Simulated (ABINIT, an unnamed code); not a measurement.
An input for ABINIT 10.8.3.22 (patched build) (TlBr (Pm-3m)):

```
acell 3*1.0 Angstrom
rprim 
  3.980000000000 0.000000000000 0.000000000000
  0.000000000000 3.980000000000 0.000000000000
  0.000000000000 0.000000000000 3.980000000000
ntypat 2
znucl 81 35
natom 2
typat 1 2
xred 
  0.000000000000 0.000000000000 0.000000000000
  0.500000000000 0.500000000000 0.500000000000
pp_dirpath "pseudos"
pseudos "Tl.upf, Br.upf"
ecut 27
ngkpt 4 4 4
nshiftk 1
shiftk 0.11 0.21 0.31
kptopt 3
chksymbreak 0
istwfk *1
occopt 1
irdwfk 1
optdriver 99
bs_calctype 1
mbpt_sciss 0.407 eV
bs_loband 7
nband 13
bs_exchange_term 1
bs_coulomb_term 21
bs_coupling 0
bs_algorithm 2
bs_freq_mesh 0 9 0.05 eV
zcut 0.15 eV
ecuteps 3
ecutwfn 13.5
inclvkb 2
mdf_epsinf 6.04
irdden 1
bs_haydock_niter 300
bs_haydock_tol -0.02 0
indata_prefix "in"
outdata_prefix "out"
tmpdata_prefix "tmp"
```

```sh
abinit run.abi > log
```

Question: Estimate wall time and host memory on 1 MPI rank of Arm Neoverse V2, shared host.

It took 21 s; on shared hardware allow 11 s to 42 s. Peak host memory was 0.26 GiB.

The kernel grows as the square of the matrix size, and full diagonalisation as its cube.

[Paths, hosts, dates, memory and timing lines, banners, echoed tables and standing remarks are left out of the program output.]

[Logs are printed without paths, hosts, clocks, repeated set-up lines and the standing remarks that a program may print on its own settings, such as how far it seeks lower states.]

[Runs of the session that timed out or met a known fault of the program may be left out.]

[Hosts, paths, dates, database ids (printed as entryN), source tags and the programs' standing remarks are cut or masked in the printed files.]

[G0W0 gaps are taken among the corrected bands and points alone; a level outside them can change the order at an edge.]

[Where the unnamed code stands beside ABINIT at settings called matched, ABINIT's density can come from a denser mesh and the files from another edition; pairs whose starting gaps differed by over 0.03 eV were left out, so agreement reads better than it is.]
